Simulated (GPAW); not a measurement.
# BeTe (P6_3mc): G0W0 with GPAW, start to end

Wanted: ground state, empty states, screening and self-energy for BeTe (P6_3mc).

Method: LDA and many-body steps on it, plane waves, in GPAW 26.7.0.

**1. The structure**

It takes space group P6_3mc (No. 186, hexagonal). The conventional cell has a = 3.997 Å, b = 3.997 Å, c = 6.587 Å, α = 90.00°, β = 90.00°, γ = 120.00°. Be has 4 Te at 2.45 to 2.46 Å nearest. Nearest to Te lie 4 Be at 2.45 to 2.46 Å. Farther neighbours and most contacts between anions are not listed.

Coordinates:

```cif
data_structure
_symmetry_space_group_name_H-M 'P6_3mc'
_symmetry_Int_Tables_number 186
_cell_length_a 3.9966
_cell_length_b 3.9966
_cell_length_c 6.5868
_cell_angle_alpha 90.000
_cell_angle_beta 90.000
_cell_angle_gamma 120.000
_cell_volume 91.12
loop_
_atom_site_label
_atom_site_type_symbol
_atom_site_symmetry_multiplicity
_atom_site_Wyckoff_symbol
_atom_site_fract_x
_atom_site_fract_y
_atom_site_fract_z
_atom_site_occupancy
Be1 Be 2 b 0.66667 0.33333 0.50043 1
Te1 Te 2 b 0.66667 0.33333 0.87457 1
```

The cell and positions are those that the Materials Project relaxed with its own functionals (PBE, PBE+U or r2SCAN), kept fixed. This is not the form that BeTe usually takes at ambient conditions. Spin-orbit coupling is left out unless a step names it.

**2. Ground state**

This step: GPAW 26.7.0; DFT, LDA, plane waves, PAW.

The ground-state density comes first.

Contents of run.py:

```python
import json
import numpy as np
from gpaw.mpi import world
from ase import Atoms
from gpaw import GPAW, PW, FermiDirac

atoms = Atoms(['Be', 'Be', 'Te', 'Te'],
    cell=[[3.9966375506, 0.0000000000, 0.0000000000],
      [-1.9983187753, 3.4611896486, 0.0000000000],
      [0.0000000000, 0.0000000000, 6.5867710000]],
    scaled_positions=[[0.6666666667, 0.3333333333, 0.5004330000],
      [0.3333333333, 0.6666666667, 0.0004330000],
      [0.6666666667, 0.3333333333, 0.8745680000],
      [0.3333333333, 0.6666666667, 0.3745680000]],
    pbc=(True, True, True))
calc = GPAW(mode=PW(600),
    xc='LDA',
    kpts={'size': (6, 6, 4), 'gamma': True},
    occupations=FermiDirac(0.001),
    nbands=-8,
    convergence={'density': 1e-6, 'bands': -3},
    maxiter=100,
    txt='gs.txt')
atoms.calc = calc
res = {'energy': atoms.get_potential_energy()}
kpts = calc.get_ibz_k_points()
res['kpts'] = kpts
res['eigenvalues'] = [calc.get_eigenvalues(kpt=k) for k in range(len(kpts))]
res['n_electrons'] = calc.get_number_of_electrons()
calc.write('gs.gpw')

if world.rank == 0:
    with open('result.json', 'w') as f:
        json.dump(res, f, default=lambda x: x.tolist())
```

The run is started by

```bash
> mpirun -n 4 gpaw python run.py
```

Numbers of over 12 decimals in the logs are rounded to 6 here.

Log:

```text
__  _  _
 | _ |_)|_||  |
 |__||  | ||/\| - 26.7.0

Input parameters:
  mode=PW(ecut=600.0),
  convergence={'density': 1e-06, 'bands': -3},
  kpts=MonkhorstPack(size=(6, 6, 4), gamma=True),
  maxiter=100,
  nbands=-8,
  occupations=Occupations(name='fermi-dirac', width=0.001, fixmagmom=False),
  xc=XC(name='LDA')
  [... matrices ...]
Diagonalizing LCAO Hamiltonian
Converting LCAO to pw mode

            Te

            Be
        Te

        Be

Atoms  # Å, Bohr magnetons
|   | symbol |         x |        y |        z |    initial magnetic moments |
| 0 |     Be |  1.998319 | 1.153730 | 3.296238 | ( 0.0000,  0.0000,  0.0000) |
| 1 |     Be | -0.000000 | 2.307460 | 0.002852 | ( 0.0000,  0.0000,  0.0000) |
| 2 |     Te |  1.998319 | 1.153730 | 5.760579 | ( 0.0000,  0.0000,  0.0000) |
| 3 |     Te | -0.000000 | 2.307460 | 2.467194 | ( 0.0000,  0.0000,  0.0000) |

Unit cell  # Å
| periodic |         x |        y |        z |  lengths |     angles |
|      yes |  3.996638 | 0.000000 | 0.000000 | 3.996638 |  90.000000 |
|      yes | -1.998319 | 3.461190 | 0.000000 | 3.996638 |  90.000000 |
|      yes |  0.000000 | 0.000000 | 6.586771 | 6.586771 | 120.000000 |

Number of symmetries: 6
Symmetry operations  # r_c * U_cc + t_c -> r_c
|   | kind |            matrix            |
| 0 |  σ   |  1, 1, 0,  0,-1, 0,  0, 0, 1 |
| 1 |  E   |  1, 0, 0,  0, 1, 0,  0, 0, 1 |
| 2 |  C3  |  0, 1, 0, -1,-1, 0,  0, 0, 1 |
| 3 |  σ   |  0,-1, 0, -1, 0, 0,  0, 0, 1 |
| 4 |  σ   | -1, 0, 0,  1, 1, 0,  0, 0, 1 |
| 5 |  C3  | -1,-1, 0,  1, 0, 0,  0, 0, 1 |

BZ-sampling:
  Number of BZ points: 144
  Number of IBZ points: 24

  Monkhorst-Pack size: [6, 6, 4]
  Monkhorst-Pack shift: [0.083333, 0.083333, 0.125]

K-points  # in reciprocal-cell coordinates
|     |                                coordinates |     weight |
|   0 | (  0.00000000,   0.00000000,   0.00000000) | 0.00694444 |
|   1 | (  0.00000000,   0.00000000,   0.25000000) | 0.01388889 |
|   2 | (  0.00000000,   0.00000000,   0.50000000) | 0.00694444 |
|   3 | (  0.16666667,   0.00000000,  -0.25000000) | 0.04166667 |
|   4 | (  0.16666667,   0.00000000,   0.00000000) | 0.04166667 |
|   5 | (  0.16666667,   0.00000000,   0.25000000) | 0.04166667 |
|   6 | (  0.16666667,   0.00000000,   0.50000000) | 0.04166667 |
|   7 | (  0.33333333,  -0.16666667,   0.00000000) | 0.04166667 |
|   8 | (  0.33333333,  -0.16666667,   0.25000000) | 0.08333333 |
|   9 | (  0.33333333,  -0.16666667,   0.50000000) | 0.04166667 |
| ... |                                            |            |
|  23 | (  0.50000000,   0.50000000,   0.50000000) | 0.02083333 |

Plane wave coefficients: 3066
Cutoff: 600.0 eV

Spin-components: 1 (collinear spins)
Bands:           16
Projectors:      16
Spin-degeneracy: 2
Datatype:        complex128

  Storage: CPU
  Wave functions: 18_561_024 bytes (4_640_256 per core)
  Projectors: 24_361_344 bytes (6_090_336 per core)
  [... matrices ...]
Parallelization:
  kpt:    4
  domain: 1
  band:   1

Density:
  Valence electrons: 16.0
  Components: 1
  Grid points: [24 24 40]
  Charge: 0.0  # |e|

Potential:
  Grid points: [24 24 40]

species:
  Be:
    name:    Beryllium
    Z:       4.0
    valence: 2
    core:    2
    charge:  0.0  # [|e|]
    compensation charges:
      type: gauss
      rc: 0.25  # [Å]
      lmax: 2
    cutoffs:
      filter: 1.42  # [Å]
      core: 1.84  # [Å]
    projectors
    | kind |    occ | energy [eV] | rcut [Å] |
    |   2s |  2.000 |      -5.600 |    0.794 |
    |   2p |  0.000 |      -2.099 |    0.794 |
    |    s |        |      21.612 |    0.794 |

    Using partial waves for Be as LCAO basis

  Te:
    name:    Tellurium
    Z:       52.0
    valence: 6
    core:    46
    charge:  0.0  # [|e|]
    compensation charges:
      type: gauss
      rc: 0.36  # [Å]
      lmax: 2
    cutoffs:
      filter: 2.09  # [Å]
      core: 3.17  # [Å]
    projectors
    | kind |    occ | energy [eV] | rcut [Å] |
    |   5s |  2.000 |     -15.337 |    1.180 |
    |   5p |  4.000 |      -6.113 |    1.196 |
    |    s |        |      11.875 |    1.180 |
    |    p |        |      21.098 |    1.196 |
    |    d |        |       0.000 |    1.238 |

    Using partial waves for Te as LCAO basis

Reference energy: -370061.369179  # eV

eigensolver:
  PPCG
  Converge bands: -3
  niter=2

density mixing:
  MSR1-Mixer
  Pratt-step length: 0.05
  Maximum mixing coefficient: 0.75
  Old densities: 10
  SVD Regularization: 0.005
  Good broyden scale: 1.0
  Trust region scale: 1.0
  Backstep threshold: 4.0
  History deletion threshold: 6.0
  Fourier metric: weight=20.0, sigma=0.015

occupation numbers:
  Fermi-Dirac:
    width: 0.0010  # eV

poisson solver:
  ecut: 4800.0  # eV

xc functional:
  name: None

Initialization done in: 2.028 s

convergence criteria:
- Maximum integral of absolute [dens]ity change: 1e-06 electrons / valence electron
- Maximum [total energy] change in last 3 cyles: 0.0005 eV / valence electron
- Maximum integral of absolute [eigenst]ate change: 4e-08 eV^2 / valence electron
maximum number of iterations: 100

SCF iterations
|iter     |     time |      energy | eigst |  dens |
|iter:   1|  |  -17.790714 | +0.63 |       |
|iter:   2|  |  -17.761637 | -1.10 | -0.94 |
|iter:   3|  |  -17.538209 | -1.46 | -0.97 |
|iter:   4|  |  -17.534431 | -2.72 | -1.56 |
|iter:   5|  |  -17.534541c| -4.08 | -2.09 |
|iter:   6|  |  -17.534544c| -5.20 | -2.71 |
|iter:   7|  |  -17.534545c| -6.50 | -3.57 |
|iter:   8|  |  -17.534545c| -7.30 | -4.18 |
|iter:   9|  |  -17.534545c| -7.92c| -5.29 |
|iter:  10|  |  -17.534545c| -8.39c| -5.85 |
|iter:  11|  |  -17.534545c| -8.96c| -6.61c|

Converged in 11 steps
SCF loop duration: 3.140 s (0.285 s/step)
Energy contributions relative to reference atoms: (reference = -370061.369179)
  [... matrices ...]
Energy contributions:
  Kinetic:          25.735233
  Coulomb:         -23.996798
  Zero:              0.247353
  External:          0.000000
  Xc:              -19.520333
  Entropy:          -0.000000
  Spinorbit:         0.000000
  ----------------------------
  Free energy:     -17.534545
  Extrapolated:    -17.534545

dipole moment: (-0.000065, -0.000113, -0.928478)  # |e|*Ang

Fermi level: 6.022
Eigenvalues  # (at kpt = [0.000, 0.000, 0.000])
| band index |      eig [eV] | occ [0-2] |
|          0 |        -7.690 |     2.000 |
|          1 |        -6.434 |     2.000 |
|          2 |        -0.891 |     2.000 |
|          3 |         3.407 |     2.000 |
|          4 |         3.407 |     2.000 |
|          5 |         4.446 |     2.000 |
|          6 |         4.608 |     2.000 |
|          7 |         4.608 |     2.000 |
|          8 |         7.302 |     0.000 |
|          9 |         8.000 |     0.000 |
|         10 |         8.010 |     0.000 |
|         11 |         8.010 |     0.000 |
|         12 |         8.531 |     0.000 |
|         13 |         9.884 |     0.000 |
|         14 |         9.884 |     0.000 |
|         15 |        12.468 |     0.000 |

Gap: 2.199 eV
Transition (v -> c):
  (s=0, k=0, n=7, [0.00, 0.00, 0.00]) -> (s=0, k=21, n=8, [0.50, 0.50, 0.00])
Direct/indirect transitions are different
Direct gap: 2.694 eV
Transition at: (s=0, k=0, n=7, [0.00, 0.00, 0.00])
# Writing to gs.gpw (mode='')
  [... matrices ...]
```

Elapsed: 7 s, on 4 MPI ranks of Intel Xeon Platinum 8488C (Sapphire Rapids), shared host; peak memory 0.73 GiB; 27 s of CPU time.

This step gave:

```yaml
total_energy: -17.53 eV
gap: 2.199 eV
k_of_the_valence_top: 0, 0, 0
k_of_the_conduction_bottom: 0.5, 0.5, 0
least_direct_gap: 2.694 eV
```

The gap is indirect, with the least direct gap 0.49 eV higher.

**3. Empty states on the mesh, 3×3×2 mesh, 428 bands**

The sums over transitions need many empty states on a uniform mesh; this step solves for them.

Contents of run.py:

```python
import json
import numpy as np
from gpaw.mpi import world
from gpaw import GPAW

calc = GPAW('gs.gpw').fixed_density(kpts={'size': (3, 3, 2), 'gamma': True},
    parallel={'domain': 1, 'band': 1},
    txt='nscf.txt')
calc.diagonalize_full_hamiltonian(nbands=428)
calc.write('full.gpw', mode='all')
res = {}
kpts = calc.get_ibz_k_points()
res['kpts'] = kpts
res['eigenvalues'] = [calc.get_eigenvalues(kpt=k) for k in range(len(kpts))]
res['n_electrons'] = calc.get_number_of_electrons()

if world.rank == 0:
    with open('result.json', 'w') as f:
        json.dump(res, f, default=lambda x: x.tolist())
```

The run is started by

```bash
> mpirun -n 4 gpaw python run.py
```

Log:

```text
Diagonalizing LCAO Hamiltonian
Converting LCAO to pw mode
convergence criteria:
- Maximum integral of absolute [eigenst]ate change: 4e-08 eV^2 / valence electron
maximum number of iterations: 100

SCF iterations
|iter     |     time |      energy | eigst |  dens |
|iter:   1|  |             | +0.63 |       |
|iter:   2|  |             | -1.04 |       |
|iter:   3|  |             | -2.21 |       |
[...]
|iter:   8|  |             | -6.64 |       |
|iter:   9|  |             | -7.38 |       |
|iter:  10|  |             | -8.04c|       |
SCF steps: 10
  __  _  _
 | _ |_)|_||  |
 |__||  | ||/\| - 26.7.0

Input parameters:
  mode=PW(ecut=600.0),
  convergence={'density': 1e-06, 'bands': -3},
  gpts=array([24, 24, 40]),
  kpts=MonkhorstPack(size=(3, 3, 2), gamma=True),
  maxiter=100,
  nbands=16,
  occupations=Occupations(name='fermi-dirac', width=0.001, fixmagmom=False),
  parallel={'domain': 1, 'band': 1},
  xc=XC(name='LDA')
Matrix size: 3021x3021
# Writing to full.gpw (mode='all')
  [... matrices ...]

timing:  # [seconds]
  Total: 30.827  # ━━━━━━━━━━━━━━━━━━━━━━━━━━━━━━━━━━━━━━━━━━━━━━━━━━━━━━━━━━
```

The job ended after 35 s (4 MPI ranks; peak memory 3.1 GiB).

Numbers from this step:

| Property | Result |
| --- | --- |
| gap | 2.310 eV |
| k of the valence top | 0, 0, 0 |
| k of the conduction bottom | 0.3333, 0.3333, 0 |
| least direct gap | 2.694 eV |
| k points computed | 6 |
| lowest point of the top converged band, above the valence top | 148.4909 eV |

On this mesh the gap is 2.310 eV. The earlier step found 2.199 eV, so this mesh misses an edge.

**4. Screening and self-energy, 3×3×2 mesh, 194 bands, screening to 96 eV**

Now the one-shot GW correction: screening in the RPA, then the self-energy of the levels asked for.

This step: G0W0 on LDA, plane waves, PAW.

Contents of run.py:

```python
import json
import numpy as np
from gpaw.mpi import world
from gpaw.response.g0w0 import G0W0

gw = G0W0('full.gpw',
    filename='gw',
    kpts=[0, 4],
    bands=(6, 10),
    ecut=96,
    nbands=194,
    integrate_gamma='WS',
    ppa=True)
gw.calculate()
res = {mode: {k: v for k, v in r.items() if k != 'sigma_eskwn'}
       for mode, r in gw.all_results.items()}

if world.rank == 0:
    with open('result.json', 'w') as f:
        json.dump(res, f, default=lambda x: x.tolist())
```

The run is started by

```bash
> mpirun -n 4 gpaw python run.py
```

Log:

```text
Using integrator: PointIntegrator
FrequencyGridDescriptor(from 0.000+0.000j to 0.000+27.211j eV, 2 points)
Nonperiodic BCs:  [False False False]
Using integrator: PointIntegrator
FrequencyGridDescriptor(from 0.000+0.000j to 0.000+27.211j eV, 2 points)
Nonperiodic BCs:  [False False False]
  ___  _ _ _
 |   || | | |
 | | || | | |
 |__ ||_____|
 |___|

BZ k-points: Symmetries present (total): 6

  [... matrices ...]
18 k-points: 3 x 3 x 2 Monkhorst-Pack grid + [0.000000,0.000000,1/4]
6 k-points in the irreducible part of the Brillouin zone
       k-points in crystal coordinates                weights
   0:     0.00000000    0.00000000    0.00000000          1/18
   1:     0.00000000    0.00000000    0.50000000          1/18
   2:     0.33333333    0.00000000    0.00000000          6/18
   3:     0.33333333    0.00000000    0.50000000          6/18
   4:     0.33333333    0.33333333    0.00000000          2/18
   5:     0.33333333    0.33333333    0.50000000          2/18

Distributing spins, k-points and bands (1 x 2 x 4) over 4 processes
Number of blocks: 1

Quasi particle states:
k-points (IBZ indices): [0, 4]
Band range: (6, 10)
  [... matrices ...]
Computational parameters:
Plane wave cut-off: 96 eV
Number of bands: 194
Coulomb cutoff: None
Broadening: 0.1 eV

fxc modes: GW
Kernel: RPA
Using Godby-Needs plasmon-pole approximation:
  Fitting energy: i*E0, E0 = 1.000 Hartree
Summing all q:

Calculating screened Coulomb potential
No Coulomb truncation
FrequencyGridDescriptor(from 0.000+0.000j to 0.000+27.211j eV, 2 points)
Removing empty qpoint cache files...

Calculating chi0 body with:
    Ground state adapter containing:
    Number of spins: 1
    Number of kpoints: 18
    Number of irreducible kpoints: 6
    Number of completely occupied states: 8
    Number of partially occupied states: 8
    Occupied states memory: 2.8125 M / cpu

    Linear response parametrization:
    q_c: [0.0, 0.0, 0.0]
    Number of frequency points: 2
    Planewave cutoff: 96.0
    Number of bands: 194
    Number of planewaves: 197
    Broadening (eta): 1e-06
    comm.size: 4
    kncomm.size: 4
    blockcomm.size: 1

    Memory estimate of potentially large arrays:
        chi0_wGG: 1.184357 M / cpu
Integrating chi0 body.

Symmetries of q_c:
    Direct symmetries (Uq -> q): 6
    Indirect symmetries (TUq -> q): 6
In total 12 allowed symmetries.

  [... matrices ...]
6 groups of equivalent kpoints. 66.666667% reduction.

Integral kind: response function
Integrating chi0 head and wings.

Symmetries of q_c:
    Direct symmetries (Uq -> q): 6
    Indirect symmetries (TUq -> q): 6
In total 12 allowed symmetries.

  [... matrices ...]
6 groups of equivalent kpoints. 66.666667% reduction.

Integral kind: response function wings

Calculating chi0 body with:
    Ground state adapter containing:
    Number of spins: 1
    Number of kpoints: 18
    Number of irreducible kpoints: 6
    Number of completely occupied states: 8
    Number of partially occupied states: 8
    Occupied states memory: 2.8125 M / cpu

    Linear response parametrization:
[... the further q-points ...]

Results:
f:      Occupation numbers
eps:     KS-eigenvalues [eV]
vxc:     KS vxc [eV]
exx:     Exact exchange [eV]
sigma:   Self-energies [eV]
dsigma:  Self-energy derivatives
Z:       Renormalization factors
qp:      QP-energies [eV]

k-point 0 (0): (0.000, 0.000, 0.000)                GW
band       f     eps     vxc     exx   sigma  dsigma       Z      qp
                                                                   GW
   6   1.000   4.608 -14.817 -16.426   1.218  -0.254   0.798   4.298
   7   1.000   4.608 -14.817 -16.426   1.218  -0.254   0.798   4.298
   8   0.000   7.302 -11.927  -7.118  -4.076  -0.258   0.795   7.885
   9   0.000   8.000 -12.410  -7.440  -4.086  -0.253   0.798   8.706

k-point 1 (4): (0.333, 0.333, 0.000)                GW
band       f     eps     vxc     exx   sigma  dsigma       Z      qp
                                                                   GW
   6   1.000   1.691 -12.455 -14.980   1.829  -0.277   0.783   1.146
   7   1.000   1.770 -12.505 -14.978   1.773  -0.274   0.785   1.220
   8   0.000   6.918  -8.980  -4.897  -3.719  -0.235   0.810   7.213
   9   0.000  10.529 -11.606  -5.527  -5.052  -0.288   0.776  11.326
```

Run time: 26 s. Hardware: 4 MPI ranks; peak memory 1.5 GiB.

Numbers from this step:

- G0W0 gap on the points computed: 2.915 eV
- least direct G0W0 gap on the computed points: 3.587 eV
- Z at the valence top: 0.7975
- Z at the conduction bottom: 0.8097
- starting gap on the mesh: 2.310 eV
- k of the valence top: 0, 0, 0
- k of the conduction bottom: 0.3333, 0.3333, 0

The gap on the mesh goes from 2.31 eV to 2.92 eV, a correction of +0.61 eV. The start differs from the 2.20 eV found before because the two sample other k points.

Limits: finite bands, cutoff and mesh; no spin-orbit coupling; coarse k mesh. v1 is the top filled band, c1 the lowest empty one. The levels before and after the correction (eV, zero at the valence-band top of each column):

```csv
,conduction bottom,valence top
Kohn-Sham,2.31,0.00
G0W0,2.92,0.00
```

```csv
,level,energy (eV)
Kohn-Sham,Γ v2-v1,0.000
Kohn-Sham,Γ c1,2.694
Kohn-Sham,Γ c2,3.392
Kohn-Sham,(0.333 0.333 0) v2,-2.918
Kohn-Sham,(0.333 0.333 0) v1,-2.838
Kohn-Sham,(0.333 0.333 0) c1,2.310
Kohn-Sham,(0.333 0.333 0) c2,5.921
G0W0,Γ v2-v1,0.000
G0W0,Γ c1,3.587
G0W0,Γ c2,4.408
G0W0,(0.333 0.333 0) v2,-3.151
G0W0,(0.333 0.333 0) v1,-3.077
G0W0,(0.333 0.333 0) c1,2.915
G0W0,(0.333 0.333 0) c2,7.028
```

**5. Where the time went**

Times are wall times on 4 MPI ranks of Intel Xeon Platinum 8488C (Sapphire Rapids), shared host, good to a factor of about two.

```csv
step,time,share,memory (GiB)
ground state,7 s,10 %,0.73
empty states on the mesh,35 s,52 %,3.1
screening and self-energy,26 s,38 %,1.5
```

**6. Outcome**

```
LDA gap                              : 2.20 eV, indirect
G0W0 gap on the mesh                 : 2.92 eV
G0W0 gap over the zone (rigid shift) : 2.80 eV
GW settings                          : 3×3×2 mesh, 194 bands, screening to 96 eV, Godby-Needs plasmon pole
known limits                         : not at the basis limit; no spin-orbit coupling; coarse k mesh
```

In words: G0W0 moves the gap on the mesh from 2.31 eV to 2.92 eV (+0.61 eV), with Z of 0.80 and 0.81 at the edges. The mesh misses the band edges by 0.11 eV in all; a rigid shift gives 2.80 eV for the zone. Only 2 of the mesh's irreducible points were corrected, so a valley elsewhere could overtake. Bands and cutoff are finite, so the gap is not at the basis limit. The miss can reach some tenths of an eV and take either sign; the mesh is an error of its own. These stock PAW sets were not made for GW; the filled d or f shell of Te lies in the frozen core, which bears on start and correction. In the G0W0 run levels were corrected at 2 k points alone, so a gap called «on the mesh» is the least over those, and an edge elsewhere would be missed. A denser mesh or path gives a starting gap of 2.20 eV: the GW mesh misses a band edge, so its gaps are not the fundamental one. The 3×3×2 mesh is coarse for this cell, which bears on the long-range parts of exchange and screening. The many-body steps are scalar-relativistic: spin-orbit coupling is not in them.

[Paths, hosts, dates, memory and timing lines, banners, echoed tables and standing remarks are left out of the program output.]

[Logs are printed without paths, hosts, clocks, repeated set-up lines and the standing remarks that a program may print on its own settings, such as how far it seeks lower states.]

[Runs of the session that timed out or met a known fault of the program may be left out.]

[Hosts, paths, dates, database ids (printed as entryN), source tags and the programs' standing remarks are cut or masked in the printed files.]
